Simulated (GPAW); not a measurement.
## S K ELNES/XANES of BaS (Fm-3m) from DFT

What does one-electron theory with a core hole give for the S K edge of BaS (Fm-3m)?

Program: GPAW 26.7.0. Level of theory: X-ray absorption from dipole matrix elements to empty bands, plane-wave PAW PBE. Results are calculated unless marked as measured.

## (1) The starting structure

The structure is cubic, space group Fm-3m (No. 225). Conventional cell: a = 6.388 Å, b = 6.388 Å, c = 6.388 Å, α = 90.00°, β = 90.00°, γ = 90.00°. Nearest to Ba lie 6 S at 3.19 Å. Nearest to S lie 6 Ba at 3.19 Å. Farther neighbours and most contacts between anions are not listed.

## (2) Ground state of the crystal

A plain self-consistent run shows whether there is a gap, which decides the set-up of the core-hole run.

File scf.py:

```python
import numpy as np
from ase import Atoms
from ase.parallel import parprint, paropen
from gpaw import GPAW, PW, FermiDirac, Mixer, MixerDif, setup_paths
from gpaw.test import gen
setup_paths.insert(0, '.')
gen('S', name='nch1s', xcname='PBE', corehole=(1, 0, 0), write_xml=True)
from gpaw.mpi import world
world.barrier()

atoms = Atoms('BaS',
    cell=[[0, 3.19375, 3.19375],
     [3.19375, 0, 3.19375],
     [3.19375, 3.19375, 0]],
    scaled_positions=[[0, 0, 0],
     [0.5, 0.5, 0.5]],
    pbc=True)
atoms.calc = calc = GPAW(legacy_gpaw=True, mode=PW(430), xc='PBE', setups={1: 'nch1s'},
    kpts={'size': (7, 7, 7), 'gamma': True}, occupations=FermiDirac(0.05),
    charge=0, mixer=Mixer(0.1, 5, 50), maxiter=150,
    convergence={'density': 0.0001}, txt='scf.txt')
energy = atoms.get_potential_energy() + calc.get_reference_energy()
ef = calc.get_fermi_level()
out = dict(energy=energy, fermi=ef, forces=atoms.get_forces().tolist())
parprint(f'all-electron energy {energy:.4f} eV, Fermi level {ef:.4f} eV')
ev = np.array([[calc.get_eigenvalues(k, s) for k in range(len(calc.get_ibz_k_points()))] for s in range(calc.get_number_of_spins())])
out['homo'], out['lumo'], out['counts'] = ev[ev < ef].max(), ev[ev > ef].min(), sorted(set((ev < ef).sum((0, 2)).tolist()))
out['filled'] = (ev[:, 0] < ef).sum(1).tolist()
import json
with paropen('out.json', 'w') as f:
    json.dump(out, f)
```

Started as:

```bash
> OMP_NUM_THREADS=1 mpirun -n 4 gpaw python scf.py
```

Numbers of over 12 decimals in the logs are rounded to 6 here.

What it wrote:

```text
Input parameters:
  convergence: {density: 0.0001}
  kpts: {gamma: True,
         size: (7, 7, 7)}
  maxiter: 150
  mixer: {backend: pulay,
          beta: 0.1,
          method: separate,
          nmaxold: 5,
          weight: 50}
  mode: {ecut: 430.0,
         name: pw}
  occupations: {fixmagmom: False,
                name: fermi-dirac,
                width: 0.05}
  setups: {1: nch1s}
  xc: PBE

Initialize ...

[... PAW data sets ...]

Reference energy: -232135.462710  # eV

Spin-paired calculation

[... convergence settings ...]
Symmetries present (total): 48
  [... symmetry matrices ...]

343 k-points: 7 x 7 x 7 Monkhorst-Pack grid
20 k-points in the irreducible part of the Brillouin zone
       k-points in crystal coordinates                weights
   0:     0.00000000    0.00000000    0.00000000          1/343
   1:     0.14285714    0.14285714    0.00000000          6/343
   2:     0.14285714    0.14285714    0.14285714          8/343
   3:     0.28571429    0.14285714    0.14285714         12/343
   4:     0.28571429    0.28571429    0.00000000          6/343
   5:     0.28571429    0.28571429    0.14285714         24/343
   6:     0.28571429    0.28571429    0.28571429          8/343
   7:     0.42857143   -0.28571429   -0.28571429         12/343
   8:     0.42857143    0.28571429   -0.42857143         48/343
   9:     0.42857143    0.28571429   -0.28571429         24/343
          ...
  19:     0.42857143    0.42857143    0.42857143          8/343

Wave functions: Plane wave expansion
  Cutoff energy: 430.000 eV
  Number of coefficients (min, max): 1315, 1363
  Pulay-stress correction: 0.000000 eV/Ang^3 (de/decut=0.000000)
  Using FFTW library
  Wavefunction extrapolation:
    Improved wavefunction reuse through dual PAW basis

Occupation numbers: Fermi-Dirac:
  width: 0.0500  # eV

Eigensolver
   Davidson(niter=2)

Densities:
  Coarse grid: 24*24*24 grid
  Fine grid: 48*48*48 grid
  Total Charge: 0.000000

Density mixing:
  Method: separate
  Backend: pulay
  Linear mixing parameter: 0.1
  old densities: 5
  Width of damping distribution: 1.1
  Damping of long wavelength oscillations: 50

[... Hamiltonian set-up ...]
Number of atoms: 2
Number of atomic orbitals: 9
Number of bands in calculation: 9
Number of valence electrons: 16
Bands to converge: occupied

... initialized

Initializing position-dependent things.

Density initialized from atomic densities
Creating initial wave functions:
  9 bands from LCAO basis set

                 S

       Ba

Atomic positions and initial magnetic moments

Positions:
   0 Ba     0.000000    0.000000    0.000000    ( 0.0000,  0.0000,  0.0000)
   1 S      3.193750    3.193750    3.193750    ( 0.0000,  0.0000,  0.0000)

Unit cell:
           periodic     x           y           z      points  spacing
  1. axis:    yes    0.000000    3.193750    3.193750    24     0.1537
  2. axis:    yes    3.193750    0.000000    3.193750    24     0.1537
  3. axis:    yes    3.193750    3.193750    0.000000    24     0.1537

  Lengths:   4.516645   4.516645   4.516645
  Angles:   60.000000  60.000000  60.000000

Effective grid spacing dv^(1/3) = 0.1677

iter:   1   -10.545050
iter:   2   -10.350241   -1.32  -0.97
iter:   3   -10.125125   -1.38  -1.08
iter:   4   -10.195947   -1.55  -1.35
iter:   5   -10.152892   -2.35  -1.58
iter:   6   -10.158555   -2.89  -2.33
iter:   7   -10.154876c  -3.10  -2.21
iter:   8   -10.154758c  -4.57  -2.68
iter:   9   -10.154961c  -4.85  -2.69
iter:  10   -10.154490c  -4.53  -2.59
iter:  11   -10.154457c  -5.01  -3.03
iter:  12   -10.154513c  -4.76  -3.43
iter:  13   -10.154457c  -5.42  -3.12
iter:  14   -10.154461c  -5.60  -3.80
iter:  15   -10.154458c  -5.81  -3.57
iter:  16   -10.154458c  -6.03  -3.80
iter:  17   -10.154457c  -7.65c -3.80
iter:  18   -10.154456c  -7.08  -3.97
iter:  19   -10.154456c  -7.76c -4.59c

Converged after 19 iterations.

Dipole moment: (0.000000, -0.000000, -0.000000) |e|*Ang

Energy contributions relative to reference atoms: (reference = -232135.462710)

Kinetic:        +11.558480
Potential:      -10.065153
External:        +0.000000
XC:             -11.595978
Entropy (-ST):   -0.000000
Local:           -0.051805
SIC:             +0.000000
--------------------------
Free energy:    -10.154456
Extrapolated:   -10.154456

Showing only first 2 kpts
 Kpt  Band  Eigenvalues  Occupancy
  0     6      4.86126    2.00000
  0     7      4.86126    2.00000
  0     8      8.48292    0.00000

  1     6      4.76948    2.00000
  1     7      4.76948    2.00000
  1     8      9.02523    0.00000

Fermi level: 6.10768

Gap: 2.560 eV
Transition (v -> c):
  (s=0, k=0, n=7, [0.00, 0.00, 0.00]) -> (s=0, k=15, n=8, [0.43, 0.43, -0.14])
Direct/indirect transitions are different
Direct gap: 2.878 eV
Transition at: (s=0, k=15, n=7, [0.43, 0.43, -0.14])

Forces in eV/Ang:
  0 Ba    0.00000    0.00000    0.00000
  1 S     0.00000    0.00000   -0.00000
Scalar-relativistic atomic PBE calculation for S (Sulfur, Z=16)
Core hole in 1s state (1s occupation: 2.0)
450 radial gridpoints.
|------------------------------------------------|
|------------------------------------------------|
[... the atom generator's iteration count ...]

Energy contributions:
-------------------------
Kinetic:     +400.475044
XC:           -25.464799
Potential:   -774.020431
-------------------------
Total:       -399.010186

state      eigenvalue         ekin         rmax
-----------------------------------------------
1s^2.0 :   -88.400017   122.217219        0.063
2s^2.0 :    -7.779192    18.562705        0.388
2p^6.0 :    -5.751522    17.633089        0.326
3s^2.0 :    -0.634076     2.729428        1.412
3p^4.0 :    -0.257545     1.914451        1.605
-----------------------------------------------
(units: Bohr and Hartree)

Generating PAW setup
Kinetic energy of the core from tauc = 388.45302198035
Cutoffs:
rc(s)=1.840
rc(p)=1.850
rc(d)=1.700
rc(vbar)=1.720
rc(comp)=1.430
rc(nct)=1.850

Kinetic energy of the core states: 387.358382
Charge: 0.0
Core electrons: 10.0
Valence electrons: 6.0
Pseudo-core charge: 0.058697
Shape function alpha=4.890
Pseudo-electron charge 6.443685
state    eigenvalue         norm
--------------------------------
3s(2) :    -0.634076     1.192540
*s    :     0.365924
3p(4) :    -0.257545     0.999977
*p    :     0.742455
*d    :     0.000000
--------------------------------

Diagonalizing with gridspacing h=0.050

state   all-electron     PAW
-------------------------------
3s:      -0.634076    -0.634693
3p:      -0.257545    -0.257957
*d:                    0.042231
*f:                    0.074234
-------------------------------
all-electron energy -232145.6172 eV, Fermi level 6.1077 eV
```

The job ended after 4.3 s (4 MPI ranks of Arm Neoverse V2, shared host; peak memory 0.17 GiB).

The mesh shows a gap of 2.56 eV, so the hole is first treated in a charged cell, without the excited electron.

## (3) Spectrum without a core hole, S atom 2

This cheap baseline ignores the attraction of the hole: it shows the absorber's empty states as they are in the ground state. The data set with a hole of occupation 0 only carries the core orbital.

The absorber has 6 Ba at 3.19 Å (octahedral, site symmetry m-3m).

File xas.py:

```python
import numpy as np
from ase import Atoms
from ase.parallel import parprint, paropen
from gpaw import GPAW, PW, FermiDirac, Mixer, MixerDif, setup_paths
from gpaw.test import gen
setup_paths.insert(0, '.')
gen('S', name='nch1s', xcname='PBE', corehole=(1, 0, 0), write_xml=True)
from gpaw.mpi import world
world.barrier()

atoms = Atoms('BaS',
    cell=[[0, 3.19375, 3.19375],
     [3.19375, 0, 3.19375],
     [3.19375, 3.19375, 0]],
    scaled_positions=[[0, 0, 0],
     [0.5, 0.5, 0.5]],
    pbc=True)
atoms.calc = calc = GPAW(legacy_gpaw=True, mode=PW(430), xc='PBE', setups={1: 'nch1s'},
    kpts={'size': (7, 7, 7), 'gamma': True}, occupations=FermiDirac(0.02),
    charge=0, mixer=Mixer(0.1, 5, 50), maxiter=150,
    convergence={'density': 0.0001}, txt='scf.txt')
energy = atoms.get_potential_energy() + calc.get_reference_energy()
ef = calc.get_fermi_level()
out = dict(energy=energy, fermi=ef, forces=atoms.get_forces().tolist())
parprint(f'all-electron energy {energy:.4f} eV, Fermi level {ef:.4f} eV')
ev = np.array([[calc.get_eigenvalues(k, s) for k in range(len(calc.get_ibz_k_points()))] for s in range(calc.get_number_of_spins())])
out['homo'], out['lumo'], out['counts'] = ev[ev < ef].max(), ev[ev > ef].min(), sorted(set((ev < ef).sum((0, 2)).tolist()))
out['filled'] = (ev[:, 0] < ef).sum(1).tolist()

from ase.units import Ha
from gpaw.xas import dipole_matrix_elements
nb = int(calc.get_number_of_electrons() / 2) + 42
top, nb = nb, nb + 8 + nb // 12
nscf = calc.fixed_density(kpts={'size': (4, 4, 4), 'gamma': True}, nbands=nb,
    convergence={'bands': top, 'eigenstates': 1e-5}, maxiter=60, txt='nscf.txt')
cell = atoms.cell.array
ops = [cell.T @ U.T @ np.linalg.inv(cell.T) for U in nscf.wfs.kd.symmetry.op_scc]
filled = [8]  # bands filled in the ground state, by spin
E = np.arange(-25, 34, 0.1)
fwhm = np.interp(E, [4, 25], [0.9, 3.5])
Y, X, zero, highest = 0, 0, 1e9, 1e9
for spin in range(nscf.get_number_of_spins()):
    wfs = nscf.wfs
    A = dipole_matrix_elements(wfs.setups[1])
    eps = np.zeros((wfs.kd.nibzkpts, nb))
    d = np.zeros((3, A.shape[1], wfs.kd.nibzkpts, nb), complex)
    for kpt in wfs.kpt_u:
        if kpt.s == spin and 1 in kpt.P_ani:
            eps[kpt.k] = kpt.eps_n * Ha
            d[:, :, kpt.k] = (kpt.weight * wfs.nspins / 2) ** 0.5 * np.inner(A, kpt.P_ani[1])
    world.sum(eps)
    world.sum(d)
    T = np.einsum('amkn,bmkn->abkn', d, d.conj()).real
    T = sum(np.einsum('ai,ijkn,bj->abkn', R, T, R) for R in ops) / len(ops)
    empty = np.ones_like(eps, bool) & (np.arange(nb) >= filled[spin])
    zero, highest = min(zero, eps[empty].min()), min(highest, eps[:, top - 1].min())
    lines = [(eps, T, empty)] if spin == 0 else lines + [(eps, T, empty)]
for eps, T, empty in lines:
    f = np.einsum('aakn->akn', T).reshape(3, -1)
    x = eps.ravel() - zero
    w = np.interp(x, E, fwhm) / 2.35482
    g = np.exp(-0.5 * ((E[:, None] - x) / w) ** 2) / (w * (2 * np.pi) ** 0.5)
    Y = Y + (f * empty.ravel()) @ g.T
    X = X + (f * ~empty.ravel()) @ g.T
out.update(E=E.round(2).tolist(), xas=Y.tolist(), xes=X.tolist(), zero=zero, valid=highest - zero, nk=len(eps), nb=nb)
for i in range(0, len(E), 10):
    parprint(f'{E[i]:7.2f}', *(f'{v:10.3e}' for v in Y[:, i]))
import json
with paropen('out.json', 'w') as f:
    json.dump(out, f)
```

Started as:

```bash
> OMP_NUM_THREADS=1 mpirun -n 4 gpaw python xas.py
```

What it wrote:

```text
Input parameters:
  convergence: {density: 0.0001}
  kpts: {gamma: True,
         size: (7, 7, 7)}
  maxiter: 150
  mixer: {backend: pulay,
          beta: 0.1,
          method: separate,
          nmaxold: 5,
          weight: 50}
  mode: {ecut: 430.0,
         name: pw}
  occupations: {fixmagmom: False,
                name: fermi-dirac,
                width: 0.02}
  setups: {1: nch1s}
  xc: PBE

Initialize ...

[...]
*p    :     0.742455
*d    :     0.000000
--------------------------------

Diagonalizing with gridspacing h=0.050

state   all-electron     PAW
-------------------------------
3s:      -0.634076    -0.634693
3p:      -0.257545    -0.257957
*d:                    0.042231
*f:                    0.074234
-------------------------------
all-electron energy -232145.6172 eV, Fermi level 5.9077 eV
[...]
32.00  2.910e-06  2.910e-06  2.910e-06
  33.00  3.140e-06  3.140e-06  3.140e-06
[key lines of the parts left out:]
Converged after 19 iterations.
Dipole moment: (0.000000, -0.000000, 0.000000) |e|*Ang
Free energy:    -10.154456
Fermi level: 5.90768
```

Elapsed: 6.4 s, on 4 MPI ranks; peak memory 0.19 GiB; 25 s of CPU time.

The S K spectrum, S atom 2, no core hole (energy from the lowest empty level; intensity scaled to a mean of 1 over the first 20 eV):

| E (eV) | intensity |
| --- | --- |
| -2.0 | 0.00 |
| -1.5 | 0.00 |
| -1.0 | 0.00 |
| -0.5 | 0.00 |
| 0.0 | 0.00 |
| 0.5 | 0.03 |
| 1.0 | 0.24 |
| 1.5 | 0.42 |
| 2.0 | 0.68 |
| 2.5 | 0.82 |
| 3.0 | 0.98 |
| 3.5 | 1.73 |
| 4.0 | 1.94 |
| 4.5 | 1.39 |
| 5.0 | 0.85 |
| 5.5 | 0.65 |
| 6.0 | 1.44 |
| 6.5 | 2.30 |
| 7.0 | 2.11 |
| 7.5 | 1.57 |
| 8.0 | 1.22 |
| 8.5 | 0.85 |
| 9.0 | 0.60 |
| 9.5 | 0.56 |
| 10.0 | 0.62 |
| 10.5 | 0.69 |
| 11.0 | 0.80 |
| 11.5 | 0.97 |
| 12.0 | 1.09 |
| 12.5 | 1.06 |
| 13.0 | 0.94 |
| 13.5 | 0.88 |
| 14.0 | 0.94 |
| 14.5 | 1.05 |
| 15.0 | 1.11 |
| 15.5 | 1.10 |
| 16.0 | 1.06 |
| 16.5 | 1.01 |
| 17.0 | 0.98 |
| 17.5 | 0.96 |
| 18.0 | 0.95 |
| 18.5 | 0.94 |
| 19.0 | 0.93 |
| 19.5 | 0.95 |
| 20.0 | 0.99 |
| 20.5 | 1.08 |
| 21.0 | 1.16 |
| 21.5 | 1.23 |
| 22.0 | 1.23 |
| 22.5 | 1.16 |
| 23.0 | 1.04 |
| 23.5 | 0.91 |
| 24.0 | 0.79 |
| 24.5 | 0.70 |
| 25.0 | 0.65 |
| 25.5 | 0.63 |
| 26.0 | 0.64 |
| 26.5 | 0.68 |
| 27.0 | 0.74 |
| 27.5 | 0.80 |
| 28.0 | 0.86 |
| 28.5 | 0.89 |
| 29.0 | 0.89 |
| 29.5 | 0.88 |
| 30.0 | 0.86 |
| 30.5 | 0.86 |
| 31.0 | 0.89 |
| 31.5 | 0.95 |

Main maxima below 24 eV (height): 2.4 eV (0.84), 3.9 eV (1.98), 6.6 eV (2.34), 12.2 eV (1.10), 15.2 eV (1.11) and 21.8 eV (1.24). A K edge sees empty p states on the absorber.

The same matrix elements for filled bands give the S K emission of S atom 2 (ground-state approximation; energy from the lowest empty level, largest value 1):

| E (eV) | emission |
| --- | --- |
| -24.00 | 0.00 |
| -23.25 | 0.00 |
| -22.50 | 0.00 |
| -21.75 | 0.00 |
| -21.00 | 0.00 |
| -20.25 | 0.00 |
| -19.50 | 0.00 |
| -18.75 | 0.00 |
| -18.00 | 0.00 |
| -17.25 | 0.00 |
| -16.50 | 0.00 |
| -15.75 | 0.00 |
| -15.00 | 0.00 |
| -14.25 | 0.00 |
| -13.50 | 0.01 |
| -12.75 | 0.00 |
| -12.00 | 0.00 |
| -11.25 | 0.00 |
| -10.50 | 0.00 |
| -9.75 | 0.00 |
| -9.00 | 0.00 |
| -8.25 | 0.00 |
| -7.50 | 0.00 |
| -6.75 | 0.00 |
| -6.00 | 0.00 |
| -5.25 | 0.00 |
| -4.50 | 0.02 |
| -3.75 | 0.32 |
| -3.00 | 0.97 |
| -2.25 | 0.54 |
| -1.50 | 0.04 |
| -0.75 | 0.00 |
| 0.00 | 0.00 |
| 0.75 | 0.00 |
| 1.50 | 0.00 |
| 2.25 | 0.00 |
| 3.00 | 0.00 |

Emission maxima: -2.8 eV (1.00).

## (4) Reference energy of the supercell

The photon energy needs a difference of total energies, so the cell and mesh of the coming hole run are first run without a hole.

scf.py, as its differences from that of step 2:

```diff
@@ -10,11 +10,21 @@
 
-atoms = Atoms('BaS',
-    cell=[[0, 3.19375, 3.19375],
-     [3.19375, 0, 3.19375],
-     [3.19375, 3.19375, 0]],
+atoms = Atoms('Ba6S6',
+    cell=[[3.19375, 3.19375, 6.3875],
+     [6.3875, -3.19375, 3.19375],
+     [3.19375, 6.3875, -3.19375]],
     scaled_positions=[[0, 0, 0],
-     [0.5, 0.5, 0.5]],
+     [0.16666667, 0.16666667, 0.5],
+     [0.33333333, 0.33333333, 0],
+     [0.5, 0.5, 0.5],
+     [0.66666667, 0.66666667, 0],
+     [0.83333333, 0.83333333, 0.5],
+     [0.58333333, 0.08333333, 0.25],
+     [0.75, 0.25, 0.75],
+     [0.91666667, 0.41666667, 0.25],
+     [0.08333333, 0.58333333, 0.75],
+     [0.25, 0.75, 0.25],
+     [0.41666667, 0.91666667, 0.75]],
     pbc=True)
-atoms.calc = calc = GPAW(legacy_gpaw=True, mode=PW(430), xc='PBE', setups={1: 'nch1s'},
-    kpts={'size': (7, 7, 7), 'gamma': True}, occupations=FermiDirac(0.05),
+atoms.calc = calc = GPAW(legacy_gpaw=True, mode=PW(430), xc='PBE', setups={6: 'nch1s'},
+    kpts={'size': (2, 2, 2), 'gamma': True}, occupations=FermiDirac(0.02),
     charge=0, mixer=Mixer(0.1, 5, 50), maxiter=150,
```

Started as:

```bash
> OMP_NUM_THREADS=1 mpirun -n 4 gpaw python scf.py
```

What it wrote:

```text
Input parameters:
  convergence: {density: 0.0001}
  kpts: {gamma: True,
         size: (2, 2, 2)}
  maxiter: 150
  mixer: {backend: pulay,
          beta: 0.1,
          method: separate,
          nmaxold: 5,
          weight: 50}
  mode: {ecut: 430.0,
         name: pw}
  occupations: {fixmagmom: False,
                name: fermi-dirac,
                width: 0.02}
  setups: {6: nch1s}
  xc: PBE

Initialize ...

[...]
3s(2) :    -0.634076     1.192540
*s    :     0.365924
3p(4) :    -0.257545     0.999977
*p    :     0.742455
*d    :     0.000000
--------------------------------

Diagonalizing with gridspacing h=0.050

state   all-electron     PAW
-------------------------------
3s:      -0.634076    -0.634693
3p:      -0.257545    -0.257957
*d:                    0.042231
*f:                    0.074234
-------------------------------
all-electron energy -1392873.6929 eV, Fermi level 5.9077 eV
[key lines of the parts left out:]
Converged after 14 iterations.
Dipole moment: (-0.000000, 0.000000, -0.000000) |e|*Ang
Free energy:    -60.918180
Fermi level: 5.90770
```

Run time: 22 s. Hardware: 4 MPI ranks; peak memory 0.32 GiB; 87 s of CPU time.

Reference energy: -1392873.693 eV with the cores included.

(Part 1 of 3 ends here.)

[Banner, clock and machine lines of the logs are left out without a mark of their own.]

[Logs are printed without paths, hosts, clocks, repeated set-up lines and the standing remarks that a program may print on its own settings, such as how far it seeks lower states.]

[Hosts, paths, dates, database ids (printed as entryN), source tags and the programs' standing remarks are cut or masked in the printed files.]

[Lists of maxima count a maximum above −3 eV only where it reaches 4 % of the highest in the window and stands out from its surroundings by 2 % of it (1.5 % where it reaches 55 %); shoulders and weaker maxima are passed over, and of the rest the first, up to two pre-edge ones and the few strongest are named.]
